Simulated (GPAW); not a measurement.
# RbS3F (model structure): convergence and level of theory in optics

How far do the settings move the optical read-outs of RbS3F (model structure)? The cell was made here by substitution or stacking, whether or not such a phase is known. It was built so: All Cl replaced by F and O replaced by S in the R3m structure of RbClO3. The cell given below was relaxed beforehand with the unnamed code.

Calculated with GPAW 26.7.0; DFT, RPBE, plane-wave PAW (GPAW data sets), scalar-relativistic, RPA, optical limit.

Most raw output is cut from this account.

**1. Starting point**

Symmetry: R3m, No. 160, trigonal system. The conventional cell has a = 6.665 Å, b = 6.665 Å, c = 15.185 Å, α = 90.00°, β = 90.00°, γ = 120.00°. Nearest to Rb lie 1 F at 2.60 Å. S has 2 S at 2.13 Å nearest. Nearest to F lie 1 Rb at 2.60 Å and 3 S at 2.62 Å. All Cl replaced by F and O replaced by S in the R3m structure of RbClO3. Farther neighbours and most contacts between anions are not listed.

**2. Ground state**

The self-consistent density comes first; it also tells whether there is a gap, which decides the occupations and the need for a Drude term.

This step: DFT, RPBE, plane-wave PAW (GPAW data sets), scalar-relativistic, ground state (GPAW 26.7.0).

File gs.py:

```python
from ase import Atoms
from ase.dft.bandgap import bandgap
from gpaw import GPAW, PW, FermiDirac

atoms = Atoms(['Rb', 'S', 'S', 'S', 'F'],
              cell=[[3.33226593, 1.92388463, 5.06167873],
                    [-3.33226593, 1.92388463, 5.06167873],
                    [0.00000000, -3.84776926, 5.06167873]],
              scaled_positions=[[0.19103488, 0.19103488, 0.19103488],
                                [0.91620669, 0.59589737, 0.59589737],
                                [0.59589737, 0.59589737, 0.91620669],
                                [0.59589737, 0.91620669, 0.59589737],
                                [0.36206370, 0.36206370, 0.36206370]],
              pbc=[True, True, True])
atoms.calc = GPAW(mode=PW(450), xc='RPBE', kpts={'size': (4, 4, 4), 'gamma': True},
                  occupations=FermiDirac(0.05), maxiter=150, txt='gs.txt')
print('energy (eV)', atoms.get_potential_energy())
print('Fermi level (eV)', atoms.calc.get_fermi_level())
print('valence electrons', atoms.calc.get_number_of_electrons())
print('gap (eV)', bandgap(atoms.calc, output=None)[0])
print('direct gap (eV)', bandgap(atoms.calc, direct=True, output=None)[0])
atoms.calc.write('gs.gpw')
```

The run is started by

```sh
> OMP_NUM_THREADS=1 python gs.py
```

The job ended after 37 s (1 thread of Intel Xeon 6975P-C (Granite Rapids), shared host; peak memory 0.22 GiB).

Read-outs, printed or worked out from the files:

```
energy                 : -16.78 eV
Fermi energy           : 0.7289 eV
gap on the k-mesh      : 1.894 eV
direct gap on the mesh : 1.895 eV
electrons              : 34
```

There is a gap, 1.89 eV on this mesh (points off the mesh can give less), so no carriers' term is needed.

**3. Bands for the response**

The response needs many more empty bands than the density does.

This step: DFT, RPBE, plane-wave PAW (GPAW data sets), scalar-relativistic, bands at fixed density (GPAW 26.7.0).

File nscf.py:

```python
from ase.dft.bandgap import bandgap
from gpaw import GPAW, FermiDirac

calc = GPAW('gs.gpw').fixed_density(kpts={'size': (6, 6, 6), 'gamma': True}, nbands=52, convergence={'bands': 46},
                                    occupations=FermiDirac(0.001), txt='nscf.txt')
print('gap (eV)', bandgap(calc, output=None)[0])
print('direct gap (eV)', bandgap(calc, direct=True, output=None)[0])
calc.write('full.gpw', mode='all')
```

The run is started by

```sh
> OMP_NUM_THREADS=1 python nscf.py
```

Elapsed: 4.6 min, on 1 thread; peak memory 0.49 GiB.

Read-outs, printed or worked out from the files:

- gap on the k-mesh: 1.876 eV
- direct gap on the mesh: 1.883 eV

**4. Dielectric function, RPA**

Transitions between filled and empty bands, summed over the zone, give the optical response, so mesh, band count and broadening shape it.

The induced potential is part of this response.

This step: DFT, RPBE, plane-wave PAW (GPAW data sets), scalar-relativistic, RPA, optical limit (GPAW 26.7.0).

File df.py:

```python
from gpaw.response.df import DielectricFunction

df = DielectricFunction('full.gpw', frequencies={'type': 'nonlinear', 'domega0': 0.03, 'omega2': 8},
                        ecut=50,
                        eta=0.2,
                        nbands=46,
                        txt='df.txt')
for direction in ['x', 'z']:
    df.get_dielectric_function(xc='RPA', direction=direction, filename=f'df_{direction}.csv')
```

The run is started by

```sh
> OMP_NUM_THREADS=1 python df.py
```

Elapsed: 52 s, on 1 thread; peak memory 0.8 GiB.

This step gave:

* electronic dielectric constant ε∞, mean over x, y and z (by symmetry where fewer were run): 2.337
* main peak of Im epsilon, first axis: 4.377 eV

Values under the direct gap are tails of Lorentzian lines. Im ε against photon energy; read off at these points:

| photon energy (eV) | E ∥ x | E ∥ z |
| --- | --- | --- |
| 0.000 | 0 | 0 |
| 0.250 | 0.00551 | 0.00132 |
| 0.500 | 0.0113 | 0.00270 |
| 0.750 | 0.0175 | 0.00419 |
| 1.000 | 0.0248 | 0.00591 |
| 1.250 | 0.0335 | 0.00801 |
| 1.500 | 0.0448 | 0.0110 |
| 1.750 | 0.0618 | 0.0162 |
| 2.000 | 0.0914 | 0.0260 |
| 2.250 | 0.118 | 0.0319 |
| 2.500 | 0.159 | 0.0526 |
| 2.750 | 0.269 | 0.104 |
| 3.000 | 0.547 | 0.128 |
| 3.250 | 0.918 | 0.114 |
| 3.500 | 1.06 | 0.130 |
| 3.750 | 1.39 | 0.176 |
| 4.000 | 2.66 | 0.243 |
| 4.250 | 3.04 | 0.292 |
| 4.380 | 3.06 | 0.317 |
| 4.500 | 3.00 | 0.296 |
| 4.750 | 2.71 | 0.218 |
| 5.000 | 1.86 | 0.227 |
| 5.250 | 1.08 | 0.225 |
| 5.500 | 0.725 | 0.256 |
| 5.750 | 0.662 | 0.412 |
| 6.000 | 0.667 | 0.495 |
| 6.250 | 0.718 | 0.468 |
| 6.500 | 0.878 | 0.515 |
| 6.750 | 0.918 | 0.577 |
| 7.000 | 0.894 | 0.721 |
| 7.250 | 0.861 | 0.877 |
| 7.500 | 0.928 | 0.977 |
| 7.750 | 1.08 | 0.927 |
| 8.000 | 1.11 | 0.870 |
| 8.250 | 0.937 | 0.849 |
| 8.500 | 0.897 | 0.901 |
| 8.750 | 0.918 | 1.01 |
| 9.000 | 1.12 | 0.914 |
| 9.250 | 1.21 | 0.656 |
| 9.500 | 1.18 | 0.612 |
| 9.750 | 1.25 | 0.645 |
| 10.000 | 1.40 | 0.667 |
| 10.250 | 1.46 | 0.622 |

The Im ε (E ∥ x) has its highest peak at 4.38 eV. 

**5. Local-field cutoff, 15 eV**

The size of the dielectric matrix is changed.

File df.py:

```python
from gpaw.response.df import DielectricFunction

df = DielectricFunction('full.gpw', frequencies={'type': 'nonlinear', 'domega0': 0.03, 'omega2': 8},
                        ecut=15,
                        eta=0.2,
                        nbands=46,
                        txt='df.txt')
for direction in ['z']:
    df.get_dielectric_function(xc='RPA', direction=direction, filename=f'df_{direction}.csv')
```

The run is started by

```sh
> OMP_NUM_THREADS=1 python df.py
```

The job ended after 44 s (1 thread; peak memory 0.3 GiB).

This step gave:

* main peak of Im epsilon, E along z: 7.469 eV
* electronic dielectric constant ε∞ along z: 1.829

The local-field cutoff is low, so local fields may not be converged.

The runs together. Im ε against photon energy; read off at these points:

| photon energy (eV) | base run | local-field cutoff, 15 eV |
| --- | --- | --- |
| 0.000 | 0 | 0 |
| 0.250 | 0.00132 | 0.00146 |
| 0.500 | 0.00270 | 0.00299 |
| 0.750 | 0.00419 | 0.00466 |
| 1.000 | 0.00591 | 0.00661 |
| 1.250 | 0.00801 | 0.00904 |
| 1.500 | 0.0110 | 0.0125 |
| 1.750 | 0.0162 | 0.0186 |
| 2.000 | 0.0260 | 0.0301 |
| 2.250 | 0.0319 | 0.0398 |
| 2.500 | 0.0526 | 0.0729 |
| 2.750 | 0.104 | 0.152 |
| 3.000 | 0.128 | 0.175 |
| 3.250 | 0.114 | 0.150 |
| 3.500 | 0.130 | 0.181 |
| 3.750 | 0.176 | 0.205 |
| 4.000 | 0.243 | 0.169 |
| 4.250 | 0.292 | 0.255 |
| 4.380 | 0.317 | 0.282 |
| 4.500 | 0.296 | 0.269 |
| 4.750 | 0.218 | 0.214 |
| 5.000 | 0.227 | 0.233 |
| 5.250 | 0.225 | 0.233 |
| 5.500 | 0.256 | 0.268 |
| 5.750 | 0.412 | 0.422 |
| 6.000 | 0.495 | 0.491 |
| 6.250 | 0.468 | 0.473 |
| 6.500 | 0.515 | 0.521 |
| 6.750 | 0.577 | 0.588 |
| 7.000 | 0.721 | 0.743 |
| 7.250 | 0.877 | 0.914 |
| 7.500 | 0.977 | 1.01 |
| 7.750 | 0.927 | 0.924 |
| 8.000 | 0.870 | 0.849 |
| 8.250 | 0.849 | 0.836 |
| 8.500 | 0.901 | 0.882 |
| 8.750 | 1.01 | 0.945 |
| 9.000 | 0.914 | 0.838 |
| 9.250 | 0.656 | 0.619 |
| 9.500 | 0.612 | 0.597 |
| 9.750 | 0.645 | 0.628 |
| 10.000 | 0.667 | 0.640 |
| 10.250 | 0.622 | 0.596 |

ε∞ along z goes from 1.80 to 1.83 and the main peak along z, at 8.78 eV before, now lies at 7.47 eV (another peak of like height takes the lead), at about the same cost with the bands' step included (this step alone took 44 s, against 52 s). The two runs hold different numbers of directions, so their times don't compare closely.

**6. One more variant**

In this try the input is made faulty on purpose, to show what that does.

File df.py:

```python
from gpaw.response.df import DielectricFunction

df = DielectricFunction('full.gpw', frequencies={'type': 'nonlinear', 'domega0': 0.03, 'omega2': 8},
                        ecut=50,
                        eta=0.2,
                        nbands=46,
                        txt='df.txt')
for direction in ['w']:
    df.get_dielectric_function(xc='RPA', direction=direction, filename=f'df_{direction}.csv')
```

The run is started by

```sh
> OMP_NUM_THREADS=1 python df.py
```

Run time: 40 s. Hardware: 1 thread; peak memory 0.77 GiB.

The run ended with an error.

The fault put into the input: a direction that is no axis.

The base run's input doesn't have this fault.

**7. Broadening, 0.5 eV**

Only the lines' width or shape changes, not the transitions.

File df.py:

```python
from gpaw.response.df import DielectricFunction

df = DielectricFunction('full.gpw', frequencies={'type': 'nonlinear', 'domega0': 0.03, 'omega2': 8},
                        ecut=50,
                        eta=0.5,
                        nbands=46,
                        txt='df.txt')
for direction in ['x']:
    df.get_dielectric_function(xc='RPA', direction=direction, filename=f'df_{direction}.csv')
```

The run is started by

```sh
> OMP_NUM_THREADS=1 python df.py
```

Run time: 40 s. Hardware: 1 thread; peak memory 0.81 GiB.

This step gave:

```
electronic dielectric constant ε∞ along x : 2.596
main peak of Im epsilon, first axis       : 4.393 eV
```

The runs together. Im ε against photon energy; read off at these points:

| photon energy (eV) | base run | broadening, 0.5 eV |
| --- | --- | --- |
| 0.000 | 0 | 0 |
| 0.250 | 0.00551 | 0.0134 |
| 0.500 | 0.0113 | 0.0274 |
| 0.750 | 0.0175 | 0.0426 |
| 1.000 | 0.0248 | 0.0599 |
| 1.250 | 0.0335 | 0.0804 |
| 1.500 | 0.0448 | 0.106 |
| 1.750 | 0.0618 | 0.139 |
| 2.000 | 0.0914 | 0.182 |
| 2.250 | 0.118 | 0.241 |
| 2.500 | 0.159 | 0.326 |
| 2.750 | 0.269 | 0.462 |
| 3.000 | 0.547 | 0.661 |
| 3.250 | 0.918 | 0.898 |
| 3.500 | 1.06 | 1.15 |
| 3.750 | 1.39 | 1.50 |
| 4.000 | 2.66 | 1.93 |
| 4.250 | 3.04 | 2.20 |
| 4.380 | 3.06 | 2.24 |
| 4.500 | 3.00 | 2.22 |
| 4.750 | 2.71 | 2.02 |
| 5.000 | 1.86 | 1.66 |
| 5.250 | 1.08 | 1.28 |
| 5.500 | 0.725 | 1.01 |
| 5.750 | 0.662 | 0.880 |
| 6.000 | 0.667 | 0.831 |
| 6.250 | 0.718 | 0.836 |
| 6.500 | 0.878 | 0.870 |
| 6.750 | 0.918 | 0.895 |
| 7.000 | 0.894 | 0.903 |
| 7.250 | 0.861 | 0.914 |
| 7.500 | 0.928 | 0.947 |
| 7.750 | 1.08 | 0.989 |
| 8.000 | 1.11 | 1.000 |
| 8.250 | 0.937 | 0.977 |
| 8.500 | 0.897 | 0.968 |
| 8.750 | 0.918 | 0.999 |
| 9.000 | 1.12 | 1.07 |
| 9.250 | 1.21 | 1.12 |
| 9.500 | 1.18 | 1.16 |
| 9.750 | 1.25 | 1.21 |
| 10.000 | 1.40 | 1.27 |
| 10.250 | 1.46 | 1.31 |

ε∞ along x goes from 2.61 to 2.60 and the main peak goes from 4.38 to 4.39 eV, at about the same cost with the bands' step included (this step alone took 40 s, against 52 s). The two runs hold different numbers of directions, so their times don't compare closely.

**8. Long-range kernel, α = 0.1 with scissors of 1 eV**

A model kernel that shifts strength to the edge, as excitons do.

This step: DFT, RPBE, plane-wave PAW (GPAW data sets), scalar-relativistic, linear-response TDDFT with the long-range kernel, α = 0.1, optical limit (GPAW 26.7.0).

File df.py:

```python
from gpaw.response.df import DielectricFunction

df = DielectricFunction('full.gpw', frequencies={'type': 'nonlinear', 'domega0': 0.03, 'omega2': 8},
                        ecut=50,
                        eta=0.2,
                        nbands=46,
                        eshift=1,
                        txt='df.txt')
for direction in ['x']:
    df.get_dielectric_function(xc='LR0.1', direction=direction, filename=f'df_{direction}.csv')
```

The run is started by

```sh
> OMP_NUM_THREADS=1 python df.py
```

Elapsed: 40 s, on 1 thread; peak memory 0.81 GiB.

Numbers from this step:

| Quantity | Value |
| --- | --- |
| electronic dielectric constant ε∞ along x | 2.421 |
| main peak of Im epsilon, first axis | 5.183 eV |
| centre of weight of the strongest loss peak in the window | 6.240 eV |

The runs together. The Im ε by photon energy; read off at these points:

| photon energy (eV) | base run | long-range kernel, α = 0.1 with scissors of 1 eV |
| --- | --- | --- |
| 0.000 | 0 | 0 |
| 0.250 | 0.00551 | 0.00308 |
| 0.500 | 0.0113 | 0.00623 |
| 0.750 | 0.0175 | 0.00956 |
| 1.000 | 0.0248 | 0.0131 |
| 1.250 | 0.0335 | 0.0171 |
| 1.500 | 0.0448 | 0.0217 |
| 1.750 | 0.0618 | 0.0270 |
| 2.000 | 0.0914 | 0.0334 |
| 2.250 | 0.118 | 0.0416 |
| 2.500 | 0.159 | 0.0526 |
| 2.750 | 0.269 | 0.0696 |
| 3.000 | 0.547 | 0.0997 |
| 3.250 | 0.918 | 0.127 |
| 3.500 | 1.06 | 0.169 |
| 3.750 | 1.39 | 0.285 |
| 4.000 | 2.66 | 0.575 |
| 4.250 | 3.04 | 0.962 |
| 4.380 | 3.06 | 1.10 |
| 4.500 | 3.00 | 1.11 |
| 4.750 | 2.71 | 1.46 |
| 5.000 | 1.86 | 2.79 |
| 5.173 | 1.27 | 3.14 |
| 5.250 | 1.08 | 3.13 |
| 5.500 | 0.725 | 3.05 |
| 5.750 | 0.662 | 2.72 |
| 6.000 | 0.667 | 1.85 |
| 6.250 | 0.718 | 1.08 |
| 6.500 | 0.878 | 0.730 |
| 6.750 | 0.918 | 0.670 |
| 7.000 | 0.894 | 0.677 |
| 7.250 | 0.861 | 0.729 |
| 7.500 | 0.928 | 0.894 |
| 7.750 | 1.08 | 0.939 |
| 8.000 | 1.11 | 0.914 |
| 8.250 | 0.937 | 0.879 |
| 8.500 | 0.897 | 0.947 |
| 8.750 | 0.918 | 1.10 |
| 9.000 | 1.12 | 1.13 |
| 9.250 | 1.21 | 0.956 |
| 9.500 | 1.18 | 0.912 |
| 9.750 | 1.25 | 0.929 |
| 10.000 | 1.40 | 1.13 |
| 10.250 | 1.46 | 1.23 |

ε∞ along x goes from 2.61 to 2.42 and the main peak goes from 4.38 to 5.18 eV, at about the same cost with the bands' step included (this step alone took 40 s, against 52 s). Kernel and scissors change together here, so their effects are mixed. The two runs hold different numbers of directions, so their times don't compare closely.

**9. The ladder**

Missteps, static runs and runs along another axis are left out of this table.

Times include the step that made the bands; memory is that of the last step alone.

Times are for 1 thread of Intel Xeon 6975P-C (Granite Rapids), shared host. The runs compared:

| no. | run | electronic dielectric constant ε∞ along x | main peak of Im epsilon, first axis (eV) | time | memory (GiB) |
| --- | --- | --- | --- | --- | --- |
| 1 | dielectric function, RPA | 2.607 | 4.377 | 5.4 min | 0.8 |
| 2 | broadening, 0.5 eV | 2.596 | 4.393 | 5.3 min | 0.81 |
| 3 | long-range kernel, α = 0.1 with scissors of 1 eV | 2.421 | 5.183 | 5.3 min | 0.81 |

**10. Outcome**

| Item | Value |
| --- | --- |
| electronic dielectric constant ε∞, mean over x, y and z (by symmetry where fewer were run) (RPA) | 2.34 |
| main peak of Im epsilon, first axis | 4.38 eV |

In words: ε∞, missteps apart, moves most in “long-range kernel, α = 0.1 with scissors of 1 eV, E ∥ x” (-7 %) and “local-field cutoff, 15 eV, E ∥ z” (+2 %). It changes by under 1 % in “broadening, 0.5 eV, E ∥ x”. On the mesh the gap is 1.88 eV and the least direct gap 1.88 eV. Across the runs of step 9 the electronic dielectric constant ε∞ along x runs from 2.42 (long-range kernel, α = 0.1 with scissors of 1 eV) to 2.61 (dielectric function, RPA). In the base spectrum excitons and phonon-assisted transitions are missing; RPBE gaps are as a rule too small, which pulls the onset down and ε∞ up. Long-range and bootstrap kernels model the attraction of electron and hole only roughly. The sum runs over mesh points, so small or evenly spaced maxima can still be ripples of the mesh. The curves end at 10 eV, about where the summed bands run out. In this version of GPAW the matrix elements of the optical limit are incomplete, which can lower ε − 1 by up to a tenth where first-row anions or d states rule, and shift it by more in d metals. Besides steps told in other documents, this task had 2 runs with a known fault of program or setting; those not told in a step above aren't shown.

[Machine, clock and banner lines and Python warnings are left out of the logs.]

[Logs are printed without paths, hosts, clocks, repeated set-up lines and the standing remarks that a program may print on its own settings, such as how far it seeks lower states.]

[Hosts, paths, dates, database ids (printed as entryN), source tags and the programs' standing remarks are cut or masked in the printed files.]
